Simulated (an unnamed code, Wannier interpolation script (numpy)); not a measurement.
## Strain and the Hall conductivities of ZnAg

Aim: follow the Hall conductivities of ZnAg as the cell is strained.

Main program and level: unnamed code; PBE, plane waves, spinors with spin–orbit coupling; Wannier interpolation.

This is a report of a sequence of runs, with most program output left out.

### Step 1. Starting point

It takes space group Cmmm (No. 65, orthorhombic). Conventional cell: a = 3.102 Å, b = 4.599 Å, c = 4.429 Å, α = 90.00°, β = 90.00°, γ = 90.00°. Nearest to Zn lie 4 Ag at 2.70 Å and 4 Zn at 2.77 Å. Nearest to Ag lie 4 Zn at 2.70 Å and 4 Ag at 2.77 Å. Farther neighbours are not listed.

The cell is taken from the Materials Project. The cell comes from a database of computed structures and need not be a phase that has been made.

### Step 2. The state with spin–orbit coupling, the unnamed code

A spin Hall current needs spin–orbit coupling here, so the states are spinors from the start. The run fixes the density and the energy scale for the windows of the Wannier step. A path through the zone is solved too, as a test for the model.

Contents of input.yaml:

```yaml
crystal:
  lattice:
    - [1.55083222, -2.29968166, 0.0]
    - [1.55083222, 2.29968166, 0.0]
    - [0.0, 0.0, 4.42916164]
  atoms:
    - { symbol: Zn, position: [0.5, 0.5, 0.5] }
    - { symbol: Ag, position: [0.0, 0.0, 0.0] }
kpoints:
  mp_grid: { grid: [8, 8, 5] }
  band_path:
    path:
      - [0.0, 0.0, 0.0]
      - [-0.5, 0.5, 0.0]
      - [-0.3636931229, 0.6363068771, 0.0]
      - [0.3636931229, 0.3636931229, 0.0]
      - [0.0, 0.0, 0.0]
      - [0.0, 0.0, 0.5]
    npoints: 15
scf:
  occupations: { method: fermi_dirac, width: 0.05 }
  n_extra_bands: 15
  max_iter: 120
hamiltonian:
  xc: pbe
magnetization:
  noncollinear: true
  spin_orbit: true
output:
  write_bands: true
  eigenvalues: true
checkpoint:
  write: ck
```

The run is started by

```
dft run input.yaml --threads 4 --pin off --max-ram 9216MiB --backend cpu --events-out ev --progress --plain --runs-dir out
```

The job ended after 4.7 s (4 threads of Intel Xeon Platinum 8488C (Sapphire Rapids), shared host; peak memory 0.61 GiB).

Numbers from this step:

```yaml
fermi_energy: 15.13 eV
```

The run, held to time reversal, converged; its Fermi energy lies at 15.13 eV on this program's zero.

### Step 3. Overlaps and projections

Hall sums need up to millions of k-points, far too many to solve directly. Wannier functions carry the Hamiltonian from a coarse mesh to any point. States in the frozen window are kept exactly on the mesh, and the wide outer window gives the s and p orbitals states to project on.

Trial orbitals: Zn 4s, Zn 4p, Zn 3d, Ag 5s, Ag 5p and Ag 4d (36 spinor functions). The windows are counted from the Fermi energy of the run before: outer to 39.5 eV above it, frozen to 3.0 eV.

input.yaml, the sections that differ from step 2:

```yaml
kpoints:
  mp_grid: { grid: [8, 8, 5] }
checkpoint:
  read: ck
output:
  wannier:
    kmesh: [5, 5, 3]
    projections:
      - { species: Zn, l: s, shell: 4 }
      - { species: Zn, l: p, shell: 4 }
      - { species: Zn, l: d, shell: 3 }
      - { species: Ag, l: s, shell: 5 }
      - { species: Ag, l: p, shell: 5 }
      - { species: Ag, l: d, shell: 4 }
    seedname: w
    disentanglement: { window: [5.33, 54.65], frozen_window: [5.33, 18.13] }
# crystal, scf, hamiltonian, magnetization: as in step 2
```

Elapsed: 13 s, on 4 threads; peak memory 0.74 GiB.

The run wrote the overlaps, projections and energies for the next step.

### Step 4. Berry-phase sums

The spin Berry curvature peaks sharply where spin–orbit coupling splits states near the Fermi energy, so the sum is repeated on finer meshes, and a temperature smooths the occupation step.

A script picks the subspace from the projections, lowers the spread by a short descent, and takes spin and orbital operators from the orthonormalised projections. Pairs of states closer than 0.02 eV are damped in the spin and orbital sums (the key broadening serves the optics alone). Meshes are rounded to multiples of the Wannier mesh, and the results are averaged over the point group, which imposes its zeros and equalities. The tops of the windows are set anew from the energies on the Wannier mesh. The key l_leaves_out drops the listed p shells from the orbital operator. 

Contents of berry.in:

```
seed = w
model = projections
fermi_energy = 15.13443
temperature = 100
threads = 4
electrons = 23
meshes = 20 20 12  40 40 24  60 60 36
reduce_mesh = true
outer_window = 5.33 52.99
frozen_window = 5.33 18.13
subspace_iterations = 15
spread_steps = 150
start = atomic
l_leaves_out = 2 5  # p shells of the metals
broadening = 0.1
bands_file = bands.tsv
path = 0 0 0  -0.5 0.5 0  -0.36369312 0.63630688 0  0.36369312 0.36369312 0  0 0 0  0 0 0.5
check_window = 1.5
```

The run is started by

```
python berry.py berry.in
```

The job ended after 39 s (4 threads; peak memory 0.38 GiB).

The model misses the run's bands near the Fermi energy by more than 50 meV r.m.s. or 400 meV, so its sums are not taken as properties.

Numbers from this step:

| Item | Value |
| --- | --- |
| least singular value of the projections | 0.09018 |
| miss along the path near the Fermi energy, r.m.s. | 0.07247 eV |
| miss along the path near the Fermi energy, largest | 0.2073 eV |

### Step 5. The state with spin–orbit coupling, the unnamed code

The cell is changed (volume strain +0.030, counted from the unstrained cell), and the chain is run anew.

The cell differs from the one that the last finished run ended in (a 2.774 → 2.801 Å, b 2.774 → 2.801 Å, c 4.429 → 4.473 Å).

input.yaml, the sections that differ from step 3:

```yaml
crystal:
  lattice:
    - [1.56618799, -2.32245227, 0.0]
    - [1.56618799, 2.32245227, 0.0]
    - [0.0, 0.0, 4.47301758]
  atoms:
    - { symbol: Zn, position: [0.5, 0.5, 0.5] }
    - { symbol: Ag, position: [0.0, 0.0, 0.0] }
kpoints:
  mp_grid: { grid: [8, 8, 5] }
  band_path:
    path:
      - [0.0, 0.0, 0.0]
      - [-0.5, 0.5, 0.0]
      - [-0.3636931221, 0.6363068779, 0.0]
      - [0.3636931221, 0.3636931221, 0.0]
      - [0.0, 0.0, 0.0]
      - [0.0, 0.0, 0.5]
    npoints: 15
output:
  write_bands: true
  eigenvalues: true
checkpoint:
  write: ck
# scf, hamiltonian, magnetization: as in step 3
```

The run is started by

```
dft run input.yaml --threads 4 --pin off --max-ram 9216MiB --backend cpu --events-out ev --progress --plain --runs-dir out
```

Wall time 5.1 s (4 threads); peak memory 0.61 GiB; 19 s of CPU time.

Read from the output:

| Property | Result |
| --- | --- |
| Fermi energy | 14.55 eV |

The run, held to time reversal, converged; its Fermi energy lies at 14.55 eV on this program's zero.

### Step 6. Overlaps and projections

The Wannier step is made anew for this run.

Trial orbitals: Zn 4s, Zn 4p, Zn 3d, Ag 5s, Ag 5p and Ag 4d (36 spinor functions). The windows are counted from the Fermi energy of the run before: outer to 38.8 eV above it, frozen to 3.0 eV.

input.yaml, the sections that differ from step 5:

```yaml
kpoints:
  mp_grid: { grid: [8, 8, 5] }
checkpoint:
  read: ck
output:
  wannier:
    kmesh: [5, 5, 3]
    projections:
      - { species: Zn, l: s, shell: 4 }
      - { species: Zn, l: p, shell: 4 }
      - { species: Zn, l: d, shell: 3 }
      - { species: Ag, l: s, shell: 5 }
      - { species: Ag, l: p, shell: 5 }
      - { species: Ag, l: d, shell: 4 }
    seedname: w
    disentanglement: { window: [4.99, 53.3], frozen_window: [4.99, 17.55] }
# crystal, scf, hamiltonian, magnetization: as in step 5
```

Run time: 13 s. Hardware: 4 threads; peak memory 0.78 GiB; 40 s of CPU time.

The run wrote the overlaps, projections and energies for the next step.

### Step 7. Interpolation on dense meshes

The script again builds its own model from the overlaps and sums it.

Contents of berry.in:

```
seed = w
model = projections
fermi_energy = 14.55148
temperature = 100
threads = 4
electrons = 23
meshes = 20 20 12  40 40 24  60 60 36
reduce_mesh = true
outer_window = 4.99 51.72
frozen_window = 4.99 17.55
subspace_iterations = 15
spread_steps = 150
start = atomic
broadening = 0.1
bands_file = bands.tsv
path = 0 0 0  -0.5 0.5 0  -0.36369312 0.63630688 0  0.36369312 0.36369312 0  0 0 0  0 0 0.5
check_window = 1.5
```

The run is started by

```
python berry.py berry.in
```

Run time: 39 s. Hardware: 4 threads; peak memory 0.38 GiB.

The model misses the run's bands near the Fermi energy by more than 50 meV r.m.s. or 400 meV, so its sums are not taken as properties.

Read from the output:

* least singular value of the projections: 0.09344
* miss along the path near the Fermi energy, r.m.s.: 0.07545 eV
* miss along the path near the Fermi energy, largest: 0.2231 eV

### Step 8. SCF on spinors, the unnamed code

The cell is changed (volume strain -0.030, counted from the unstrained cell), and the chain is run anew.

The cell differs from the one that the last finished run ended in (a 2.801 → 2.746 Å, b 2.801 → 2.746 Å, c 4.473 → 4.384 Å).

input.yaml, the sections that differ from step 6:

```yaml
crystal:
  lattice:
    - [1.53516618, -2.27645096, 0.0]
    - [1.53516618, 2.27645096, 0.0]
    - [0.0, 0.0, 4.38441957]
  atoms:
    - { symbol: Zn, position: [0.5, 0.5, 0.5] }
    - { symbol: Ag, position: [0.0, 0.0, 0.0] }
kpoints:
  mp_grid: { grid: [8, 8, 5] }
  band_path:
    path:
      - [0.0, 0.0, 0.0]
      - [-0.5, 0.5, 0.0]
      - [-0.3636931238, 0.6363068762, 0.0]
      - [0.3636931238, 0.3636931238, 0.0]
      - [0.0, 0.0, 0.0]
      - [0.0, 0.0, 0.5]
    npoints: 15
output:
  write_bands: true
  eigenvalues: true
checkpoint:
  write: ck
# scf, hamiltonian, magnetization: as in step 6
```

The run is started by

```
dft run input.yaml --threads 4 --pin off --max-ram 9216MiB --backend cpu --events-out ev --progress --plain --runs-dir out
```

Run time: 4.8 s. Hardware: 4 threads; peak memory 0.6 GiB.

Read from the output:

```
Fermi energy : 15.75 eV
```

The run, held to time reversal, converged; its Fermi energy lies at 15.75 eV on this program's zero.

### Step 9. The Wannier set

Trial orbitals: Zn 4s, Zn 4p, Zn 3d, Ag 5s, Ag 5p and Ag 4d (36 spinor functions). The windows are counted from the Fermi energy of the run before: outer to 40.3 eV above it, frozen to 3.0 eV.

input.yaml, the sections that differ from step 8:

```yaml
kpoints:
  mp_grid: { grid: [8, 8, 5] }
checkpoint:
  read: ck
output:
  wannier:
    kmesh: [5, 5, 3]
    projections:
      - { species: Zn, l: s, shell: 4 }
      - { species: Zn, l: p, shell: 4 }
      - { species: Zn, l: d, shell: 3 }
      - { species: Ag, l: s, shell: 5 }
      - { species: Ag, l: p, shell: 5 }
      - { species: Ag, l: d, shell: 4 }
    seedname: w
    disentanglement: { window: [5.7, 56.08], frozen_window: [5.7, 18.75] }
# crystal, scf, hamiltonian, magnetization: as in step 8
```

Run time: 12 s. Hardware: 4 threads; peak memory 0.77 GiB; 38 s of CPU time.

The run wrote the overlaps, projections and energies for the next step.

### Step 10. Interpolation on dense meshes

Contents of berry.in:

```
seed = w
model = projections
fermi_energy = 15.75182
temperature = 100
threads = 4
electrons = 23
meshes = 20 20 12  40 40 24  60 60 36
reduce_mesh = true
outer_window = 5.7 54.33
frozen_window = 5.7 18.75
subspace_iterations = 15
spread_steps = 150
start = atomic
l_leaves_out = 2 5  # p shells of the metals
broadening = 0.05
bands_file = bands.tsv
path = 0 0 0  -0.5 0.5 0  -0.36369312 0.63630688 0  0.36369312 0.36369312 0  0 0 0  0 0 0.5
check_window = 1.5
```

The run is started by

```
python berry.py berry.in
```

It took 37 s on 4 threads; peak memory 0.38 GiB.

The model misses the run's bands near the Fermi energy by more than 50 meV r.m.s. or 400 meV, so its sums are not taken as properties.

Numbers from this step:

```
least singular value of the projections            : 0.08691
miss along the path near the Fermi energy, r.m.s.  : 0.07285 eV
miss along the path near the Fermi energy, largest : 0.1912 eV
```

### Step 11. Results

| Quantity | Value |
| --- | --- |
| comparison | none obtained |

In words: Fewer than two runs gave values that stand (unstrained: the model missed its limits, volume strain +0.030: the model missed its limits and volume strain -0.030: the model missed its limits), so the series gives no comparison.

[Logs and program files are shortened in this print: banners, set-up blocks, solver, clock and traceback lines can be left out without a mark of their own.]

[Logs are printed without paths, hosts, clocks, repeated set-up lines and the standing remarks that a program may print on its own settings, such as how far it seeks lower states.]

[Hosts, paths, dates, database ids (printed as entryN), source tags and the programs' standing remarks are cut or masked in the printed files.]

[Where a cell is said to come from a database of computed structures, the database is the Materials Project.]

[Lattice constants of own cells that a recipe calls measured were typed without a cited source.]
